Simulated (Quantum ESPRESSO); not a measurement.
# CeH3: parallel and opposed starts, part 2 of 2

Does CeH3 prefer parallel or opposed moments, or none?

Quantum ESPRESSO 7.5; PBE with U = 6 eV on Ce f (atomic projectors); plane waves with SSSP 1.3 efficiency PBE potentials, no spin-orbit coupling.

So far, absolute magnetization (μB): step 2 (start 1: ferro +) 1.01.

### 3. Run 2 (antiferro q=(0,0,1/2) +−)

This order needs a doubled cell of 8 atoms. The wavevector q is in fractions of the reciprocal vectors of the crystal's primitive cell, as the cells of these inputs are built from it; moments change sign between cells as cos(2π q·R).

Contents of pw.in:

```
&CONTROL
  calculation = 'scf'
  prefix = 'pwscf'
  outdir = './tmp'
  pseudo_dir = './pseudo'
  disk_io = 'nowf'
/
&SYSTEM
  ibrav = 0
  celldm(1) = 8
  nat = 8
  ntyp = 3
  ecutwfc = 60
  ecutrho = 480
  nbnd = 25
  occupations = 'smearing'
  smearing = 'fd'
  degauss = 0.00734986
  nspin = 2
  starting_magnetization(1) = 0.0833
  starting_magnetization(2) = -0.0833
  starting_magnetization(3) = 0
/
&ELECTRONS
  conv_thr = 1.6d-08
  electron_maxstep = 150
  mixing_beta = 0.3
/
ATOMIC_SPECIES
Ce1   140.1160 Ce.paw.z_12.atompaw.wentzcovitch.v1.2.upf
Ce2   140.1160 Ce.paw.z_12.atompaw.wentzcovitch.v1.2.upf
H       1.0080 H.pbe-rrkjus_psl.1.0.0.UPF
CELL_PARAMETERS alat
   0.0000000000000    0.6432360213872    0.6432360213872
   0.6432360213872    0.0000000000000    0.6432360213872
   1.2864720427743    1.2864720427743    0.0000000000000
ATOMIC_POSITIONS crystal
Ce1     0.0000000000    0.0000000000    0.0000000000
Ce2     0.0000000000    0.0000000000    0.5000000000
H       0.5000000000    0.5000000000    0.2500000000
H       0.5000000000    0.5000000000    0.7500000000
H       0.7500000000    0.7500000000    0.3750000000
H       0.7500000000    0.7500000000    0.8750000000
H       0.2500000000    0.2500000000    0.1250000000
H       0.2500000000    0.2500000000    0.6250000000
K_POINTS automatic
8 8 4 0 0 0
HUBBARD {atomic}
U Ce1-4f 6.0000
U Ce2-4f 6.0000
```

Started as:

```console
$ OMP_NUM_THREADS=1 mpirun -n 2 pw.x -nk 2 -in pw.in > pw.out
```

The program printed:

```text
[banner, memory and clock lines left out]
Program PWSCF v.7.5 starts

     file Ce.paw.z_12.atompaw.wentzcovitch.v1.2.upf: wavefunction(s)  6S 0P 5D 0D 4F 0F renormalized
     file Ce.paw.z_12.atompaw.wentzcovitch.v1.2.upf: wavefunction(s)  6S 0P 5D 0D 4F 0F renormalized
     Message from routine setup:
     using ibrav=0 with symmetry is DISCOURAGED, use correct ibrav instead

     bravais-lattice index     =            0
     lattice parameter (alat)  =       8.0000  a.u.
     unit-cell volume          =     545.0559 (a.u.)^3
     number of atoms/cell      =            8
     number of atomic types    =            3
     number of electrons       =        30.00
     number of Kohn-Sham states=           25
     kinetic-energy cutoff     =      60.0000  Ry
     charge density cutoff     =     480.0000  Ry
     scf convergence threshold =      1.6E-08
     mixing beta               =       0.3000
     number of iterations used =            8  plain     mixing
     Exchange-correlation= PBE
                           (   1   4   3   4   0   0   0)
     Hubbard projectors: atomic
     Hubbard parameters of DFT+U (Dudarev formulation) in eV:
     U(Ce1-4f) =  6.0000
     U(Ce2-4f) =  6.0000

     Internal variables: lda_plus_u =T, lda_plus_u_kind = 0

     Internal variables: orbital_resolved =F, hub_pot_fix =F, apply_U = F

     celldm(1)=   8.000000  celldm(2)=   0.000000  celldm(3)=   0.000000
     celldm(4)=   0.000000  celldm(5)=   0.000000  celldm(6)=   0.000000

     crystal axes: (cart. coord. in units of alat)
               a(1) = (   0.000000   0.643236   0.643236 )
               a(2) = (   0.643236   0.000000   0.643236 )
               a(3) = (   1.286472   1.286472   0.000000 )

     reciprocal axes: (cart. coord. in units 2 pi/alat)
               b(1) = ( -0.777320  0.777320  0.777320 )
               b(2) = (  0.777320 -0.777320  0.777320 )
               b(3) = (  0.388660  0.388660 -0.388660 )

     PseudoPot. # 1 for Ce read from file:
     Ce.paw.z_12.atompaw.wentzcovitch.v1.2.upf
     Pseudo is Projector augmented-wave + core cor, Zval = 12.0

     PseudoPot. # 2 for Ce read from file:
     Ce.paw.z_12.atompaw.wentzcovitch.v1.2.upf
     Pseudo is Projector augmented-wave + core cor, Zval = 12.0

     PseudoPot. # 3 for H  read from file:
     H.pbe-rrkjus_psl.1.0.0.UPF
     Pseudo is Ultrasoft, Zval =  1.0

     atomic species   valence    mass     pseudopotential
     Ce1              12.00   140.11600     Ce( 1.00)
     Ce2              12.00   140.11600     Ce( 1.00)
     H                 1.00     1.00800     H ( 1.00)

     Starting magnetic structure
     atomic species   magnetization
     Ce1             0.083
     Ce2            -0.083
     H               0.000

     12 Sym. Ops., with inversion, found

   Cartesian axes

     site n.     atom                  positions (alat units)
         1        Ce1    tau(   1) = (   0.0000000   0.0000000   0.0000000  )
         2        Ce2    tau(   2) = (   0.6432360   0.6432360   0.0000000  )
         3        H      tau(   3) = (   0.6432360   0.6432360   0.6432360  )
         4        H      tau(   4) = (   1.2864720   1.2864720   0.6432360  )
         5        H      tau(   5) = (   0.9648540   0.9648540   0.9648540  )
         6        H      tau(   6) = (   1.6080901   1.6080901   0.9648540  )
         7        H      tau(   7) = (   0.3216180   0.3216180   0.3216180  )
         8        H      tau(   8) = (   0.9648540   0.9648540   0.3216180  )

     number of k points=    35  Fermi-Dirac smearing, width (Ry)=  0.0073
                       cart. coord. in units 2pi/alat
        k(    1) = (   0.0000000   0.0000000   0.0000000), wk =   0.0039062
        k(    2) = (   0.0971650   0.0971650  -0.0971650), wk =   0.0078125
        k(    3) = (  -0.1943299  -0.1943299   0.1943299), wk =   0.0039062
        k(    4) = (   0.0971650  -0.0971650   0.0971650), wk =   0.0234375
        k(    5) = (   0.1943299   0.0000000  -0.0000000), wk =   0.0234375
        [... 30 further k-points ...]

     Dense  grid:    96791 G-vectors     FFT dimensions: (  54,  54, 108)

     Smooth grid:    34031 G-vectors     FFT dimensions: (  36,  36,  72)

     Generating pointlists ...
     new r_m :   0.2298 (alat units)  1.8383 (a.u.) for type    1
     new r_m :   0.2298 (alat units)  1.8383 (a.u.) for type    2
     new r_m :   0.2298 (alat units)  1.8383 (a.u.) for type    3

     Initial potential from superposition of free atoms

     starting charge      29.9860, renormalised to      30.0000

     STARTING HUBBARD OCCUPATIONS:

     =================== HUBBARD OCCUPATIONS ===================
     ------------------------ ATOM    1 ------------------------
     Tr[ns(  1)] (up, down, total) =   1.00000  0.00000  1.00000
     Atomic magnetic moment for atom   1 =   1.00000
     [... lines left out ...]
     ------------------------ ATOM    2 ------------------------
     Tr[ns(  2)] (up, down, total) =   0.00000  1.00000  1.00000
     Atomic magnetic moment for atom   2 =  -1.00000
     [... lines left out ...]
     Number of occupied Hubbard levels =    2.0000

     Atomic wfc used for Hubbard projectors are NOT orthogonalized

     Starting wfcs are   70 randomized atomic wfcs
     Checking if some PAW data can be deallocated...

     Self-consistent Calculation

     iteration #  1     ecut=    60.00 Ry     beta= 0.30
     Davidson diagonalization with overlap
     ethr =  1.00E-02,  avg # of iterations =  3.0

     =================== HUBBARD OCCUPATIONS ===================
     ------------------------ ATOM    1 ------------------------
     Tr[ns(  1)] (up, down, total) =   1.50604  0.07878  1.58481
     Atomic magnetic moment for atom   1 =   1.42726
     [... lines left out ...]
     ------------------------ ATOM    2 ------------------------
     Tr[ns(  2)] (up, down, total) =   0.07579  0.13999  0.21578
     Atomic magnetic moment for atom   2 =  -0.06420
     [... lines left out ...]
     Number of occupied Hubbard levels =    1.8006

     total energy              =    -963.11671589 Ry
     estimated scf accuracy    <       1.14771856 Ry

     total magnetization       =     1.33 Bohr mag/cell
     absolute magnetization    =     1.72 Bohr mag/cell

     iteration #  2     ecut=    60.00 Ry     beta= 0.30
     Davidson diagonalization with overlap
     ethr =  3.83E-03,  avg # of iterations =  6.3

     total energy              =    -964.42041255 Ry
     estimated scf accuracy    <       4.40986523 Ry

     total magnetization       =    -2.34 Bohr mag/cell
     absolute magnetization    =     2.91 Bohr mag/cell

     [... further iterations left out ...]

     iteration # 61     ecut=    60.00 Ry     beta= 0.30
     Davidson diagonalization with overlap
     ethr =  1.86E-09,  avg # of iterations =  7.3

     negative rho (up, down):  4.550E-03 4.878E-03

     total energy              =    -971.10824294 Ry
     estimated scf accuracy    <       0.00000007 Ry

     total magnetization       =     0.06 Bohr mag/cell
     absolute magnetization    =     2.20 Bohr mag/cell

     iteration # 62     ecut=    60.00 Ry     beta= 0.30
     Davidson diagonalization with overlap
     ethr =  2.31E-10,  avg # of iterations =  7.6

     negative rho (up, down):  4.549E-03 4.880E-03

     Magnetic moment per site  (integrated on atomic sphere of radius R)
     atom   1 (R=0.230)  charge=  7.2643  magn=  0.9937
     atom   2 (R=0.230)  charge=  7.2367  magn= -0.9256
     atom   3 (R=0.230)  charge=  1.2402  magn= -0.0121
     atom   4 (R=0.230)  charge=  1.2402  magn= -0.0121
     atom   5 (R=0.230)  charge=  1.4597  magn= -0.0021
     atom   6 (R=0.230)  charge=  1.4586  magn= -0.0061
     atom   7 (R=0.230)  charge=  1.4586  magn= -0.0061
     atom   8 (R=0.230)  charge=  1.4597  magn= -0.0021

     End of self-consistent calculation

     =================== HUBBARD OCCUPATIONS ===================
     ------------------------ ATOM    1 ------------------------
     Tr[ns(  1)] (up, down, total) =   1.18388  0.07761  1.26148
     Atomic magnetic moment for atom   1 =   1.10627
     [... lines left out ...]
     ------------------------ ATOM    2 ------------------------
     Tr[ns(  2)] (up, down, total) =   0.08175  1.06213  1.14388
     Atomic magnetic moment for atom   2 =  -0.98038
     [... lines left out ...]
     Number of occupied Hubbard levels =    2.4054

     [... lines left out ...]
     the Fermi energy is    11.4025 ev

!    total energy              =    -971.10824427 Ry
     estimated scf accuracy    <       0.00000001 Ry
     smearing contrib. (-TS)   =      -0.00907092 Ry
     internal energy E=F+TS    =    -971.09917335 Ry

     The total energy is F=E-TS. E is the sum of the following terms:
     one-electron contribution =      -5.38226564 Ry
     hartree contribution      =      20.45665102 Ry
     xc contribution           =     -31.97754070 Ry
     ewald contribution        =    -144.58309734 Ry
     Hubbard energy            =       0.17084061 Ry
     one-center paw contrib.   =    -809.78376130 Ry

     total magnetization       =     0.06 Bohr mag/cell
     absolute magnetization    =     2.20 Bohr mag/cell

     convergence has been achieved in  62 iterations
```

Elapsed: 15 min, on 2 MPI ranks of Arm Neoverse V1, shared host; peak memory 1.3 GiB.

Spin moment in the atom's sphere by atom:

| atom | spin moment in the atom's sphere (μB) |
| --- | --- |
| Ce1 | 0.994 |
| Ce2 | -0.926 |
| H3 | -0.012 |
| H4 | -0.012 |
| H5 | -0.002 |
| H6 | -0.006 |
| H7 | -0.006 |
| H8 | -0.002 |

Numbers from this step:

```
smearing term TS       : 0.1234 eV
magnetization          : 0.063 μB
absolute magnetization : 2.2 μB
final state            : antiferromagnetic
```

### 4. Start 3: antiferro q=(0,1/2,1/2) +−

The cell is doubled to 8 atoms to hold this order.

Contents of pw.in:

```
&CONTROL
  calculation = 'scf'
  prefix = 'pwscf'
  outdir = './tmp'
  pseudo_dir = './pseudo'
  disk_io = 'nowf'
/
&SYSTEM
  ibrav = 0
  celldm(1) = 8
  nat = 8
  ntyp = 3
  ecutwfc = 60
  ecutrho = 480
  nbnd = 25
  occupations = 'smearing'
  smearing = 'fd'
  degauss = 0.00734986
  nspin = 2
  starting_magnetization(1) = 0.0833
  starting_magnetization(2) = -0.0833
  starting_magnetization(3) = 0
/
&ELECTRONS
  conv_thr = 1.6d-08
  electron_maxstep = 150
  mixing_beta = 0.3
/
ATOMIC_SPECIES
Ce1   140.1160 Ce.paw.z_12.atompaw.wentzcovitch.v1.2.upf
Ce2   140.1160 Ce.paw.z_12.atompaw.wentzcovitch.v1.2.upf
H       1.0080 H.pbe-rrkjus_psl.1.0.0.UPF
CELL_PARAMETERS alat
   0.0000000000000    0.6432360213872    0.6432360213872
   1.2864720427743    0.0000000000000    1.2864720427743
   1.2864720427743    0.6432360213872    0.6432360213872
ATOMIC_POSITIONS crystal
Ce1     0.0000000000    0.0000000000    0.0000000000
Ce2     0.0000000000    0.5000000000    0.0000000000
H       0.5000000000    0.0000000000    0.5000000000
H       0.5000000000    0.5000000000    0.5000000000
H       0.7500000000    0.0000000000    0.7500000000
H       0.7500000000    0.5000000000    0.7500000000
H       0.2500000000    0.0000000000    0.2500000000
H       0.2500000000    0.5000000000    0.2500000000
K_POINTS automatic
8 4 8 0 0 0
HUBBARD {atomic}
U Ce1-4f 6.0000
U Ce2-4f 6.0000
```

The program printed:

```text
     [... lines left out ...]
Program PWSCF v.7.5 starts
     [... lines left out ...]
     number of atoms/cell      =            8
     [... lines left out ...]
     number of electrons       =        30.00
     number of Kohn-Sham states=           25
     kinetic-energy cutoff     =      60.0000  Ry
     charge density cutoff     =     480.0000  Ry
     scf convergence threshold =      1.6E-08
     [... lines left out ...]
     16 Sym. Ops., with inversion, found
     [... lines left out ...]
     number of k points=    39  Fermi-Dirac smearing, width (Ry)=  0.0073
     [... lines left out ...]
     iteration # 19     ecut=    60.00 Ry     beta= 0.30
     [... lines left out ...]
     Magnetic moment per site  (integrated on atomic sphere of radius R)
     atom   1 (R=0.230)  charge=  7.2376  magn=  0.9326
     atom   2 (R=0.230)  charge=  7.2376  magn=  0.9326
     atom   3 (R=0.230)  charge=  1.2458  magn= -0.0133
     atom   4 (R=0.230)  charge=  1.2458  magn= -0.0133
     atom   5 (R=0.230)  charge=  1.4600  magn= -0.0026
     atom   6 (R=0.230)  charge=  1.4600  magn= -0.0026
     atom   7 (R=0.230)  charge=  1.4600  magn= -0.0026
     atom   8 (R=0.230)  charge=  1.4600  magn= -0.0026
     [... lines left out ...]
     Tr[ns(  1)] (up, down, total) =   1.06853  0.08378  1.15230
     [... lines left out ...]
     Tr[ns(  2)] (up, down, total) =   1.06853  0.08378  1.15231
     [... lines left out ...]
     the Fermi energy is    11.6018 ev
!    total energy              =    -971.19336410 Ry
     estimated scf accuracy    <          4.7E-09 Ry
     smearing contrib. (-TS)   =      -0.00147315 Ry
     [... lines left out ...]
     total magnetization       =     2.01 Bohr mag/cell
     absolute magnetization    =     2.13 Bohr mag/cell
     convergence has been achieved in  19 iterations
```

Run time: 7.3 min. Hardware: 2 MPI ranks; peak memory 1.3 GiB.

Spin moment in the atom's sphere by atom:

| atom | spin moment in the atom's sphere (μB) |
| --- | --- |
| Ce1 | 0.933 |
| Ce2 | 0.933 |
| H3 | -0.013 |
| H4 | -0.013 |
| H5 | -0.003 |
| H6 | -0.003 |
| H7 | -0.003 |
| H8 | -0.003 |

Read from the output:

```yaml
smearing_term_ts: 0.02004 eV
magnetization: 2.011 μB
absolute_magnetization: 2.134 μB
final_state: ferromagnetic
```

The typed signs were not kept.

### 5. Run 4 (no spin polarisation)

Contents of pw.in:

```
&CONTROL
  calculation = 'scf'
  prefix = 'pwscf'
  outdir = './tmp'
  pseudo_dir = './pseudo'
  disk_io = 'nowf'
/
&SYSTEM
  ibrav = 0
  celldm(1) = 8
  nat = 4
  ntyp = 2
  ecutwfc = 60
  ecutrho = 480
  nbnd = 15
  occupations = 'smearing'
  smearing = 'fd'
  degauss = 0.00734986
/
&ELECTRONS
  conv_thr = 8d-09
  electron_maxstep = 150
  mixing_beta = 0.3
/
ATOMIC_SPECIES
Ce    140.1160 Ce.paw.z_12.atompaw.wentzcovitch.v1.2.upf
H       1.0080 H.pbe-rrkjus_psl.1.0.0.UPF
CELL_PARAMETERS alat
   0.0000000000000    0.6432360213872    0.6432360213872
   0.6432360213872    0.0000000000000    0.6432360213872
   0.6432360213872    0.6432360213872    0.0000000000000
ATOMIC_POSITIONS crystal
Ce      0.0000000000    0.0000000000    0.0000000000
H       0.5000000000    0.5000000000    0.5000000000
H       0.7500000000    0.7500000000    0.7500000000
H       0.2500000000    0.2500000000    0.2500000000
K_POINTS automatic
8 8 8 0 0 0
HUBBARD {atomic}
U Ce-4f 6.0000
```

The program printed:

```text
     [... lines left out ...]
Program PWSCF v.7.5 starts
     [... lines left out ...]
     number of atoms/cell      =            4
     [... lines left out ...]
     number of electrons       =        15.00
     number of Kohn-Sham states=           15
     kinetic-energy cutoff     =      60.0000  Ry
     charge density cutoff     =     480.0000  Ry
     scf convergence threshold =      8.0E-09
     [... lines left out ...]
     48 Sym. Ops., with inversion, found
     [... lines left out ...]
     number of k points=    29  Fermi-Dirac smearing, width (Ry)=  0.0073
     [... lines left out ...]
     iteration # 23     ecut=    60.00 Ry     beta= 0.30
     [... lines left out ...]
     Tr[ns(  1)] =   0.92489
     [... lines left out ...]
     the Fermi energy is    11.8507 ev
!    total energy              =    -485.45022132 Ry
     estimated scf accuracy    <          4.4E-09 Ry
     smearing contrib. (-TS)   =      -0.01805249 Ry
     [... lines left out ...]
     convergence has been achieved in  23 iterations
```

Elapsed: 55 s, on 2 MPI ranks; peak memory 0.58 GiB; 1.8 min of CPU time.

Read from the output:

```yaml
smearing_term_ts: 0.2456 eV
final_state: non-magnetic (no spin polarisation)
```

### 6. Energies of the orders

An order is kept where moments of 0.15 μB or more survive with the typed signs; meshes match where a doubled cell samples the same k points as the first cell.

Orders:

| start | final state | typed order kept | energy over the lowest (meV a seeded atom) | largest site moment (μB) | net moment (μB a cell of the first run) | mesh matched | CPU time (s) |
| --- | --- | --- | --- | --- | --- | --- | --- |
| ferro + | ferromagnetic | yes | 1886 | 0.7406 | 0.9371 | yes | 231.5 |
| antiferro q=(0,0,1/2) +- | antiferromagnetic | yes | 579.1 | 0.9937 | 0.03159 | yes | 1841 |
| antiferro q=(0,1/2,1/2) +- | ferromagnetic | no | 0 | 0.9326 | 1.006 | yes | 870.2 |
| no spin polarisation | non-magnetic | - | 1993 | 0 | 0 | yes | 109.9 |

### 7. Fillings of the first corrected shells

| start | type | spin | occupation numbers |
| --- | --- | --- | --- |
| ferro + | Ce | up | 0.034 0.129 0.129 0.129 0.154 0.154 0.154 |
| ferro + | Ce | down | 0.001 0.001 0.001 0.022 0.022 0.022 0.034 |
| antiferro q=(0,0,1/2) +- | Ce1 | up | 0.001 0.005 0.005 0.018 0.028 0.564 0.564 |
| antiferro q=(0,0,1/2) +- | Ce1 | down | 0.001 0.001 0.001 0.016 0.016 0.016 0.027 |
| antiferro q=(0,0,1/2) +- | Ce2 | up | 0.001 0.001 0.001 0.017 0.017 0.017 0.027 |
| antiferro q=(0,0,1/2) +- | Ce2 | down | 0.001 0.001 0.001 0.020 0.020 0.025 0.995 |
| antiferro q=(0,1/2,1/2) +- | Ce1 | up | 0.001 0.001 0.001 0.020 0.020 0.030 0.996 |
| antiferro q=(0,1/2,1/2) +- | Ce1 | down | 0.001 0.001 0.001 0.015 0.019 0.019 0.028 |
| antiferro q=(0,1/2,1/2) +- | Ce2 | up | 0.001 0.001 0.001 0.020 0.020 0.030 0.996 |
| antiferro q=(0,1/2,1/2) +- | Ce2 | down | 0.001 0.001 0.001 0.015 0.019 0.019 0.028 |

### 8. Results

- moments, largest by run: 0.741, 0.994, 0.933, 0 μB
- spread of the energies of the runs with moments: 1886 meV a seeded atom

In words: Under a U these runs seem to end in unlike orbital states: the fillings of their corrected shells differ, or their energies lie too far apart for exchange alone. The differences are then no exchange energies, and the ranking says little of the magnetic order. Seeding all runs from one set of occupation matrices is the usual remedy. Open 4f shells have many stationary orbital fillings, so the state need not be the lowest, and spin-only moments miss the orbital part. Energies are free energies at an electronic temperature of 1160 K, which lowers moments and differences where the moments are itinerant.

[Logs and program files are shortened in this print: banners, set-up blocks, solver, clock and traceback lines can be left out without a mark of their own.]

[Logs are printed without paths, hosts, clocks, repeated set-up lines and the standing remarks that a program may print on its own settings, such as how far it seeks lower states.]

[Hosts, paths, dates, database ids (printed as entryN), source tags and the programs' standing remarks are cut or masked in the printed files.]

[Where a cell is said to come from a database of computed structures, the database is the Materials Project.]
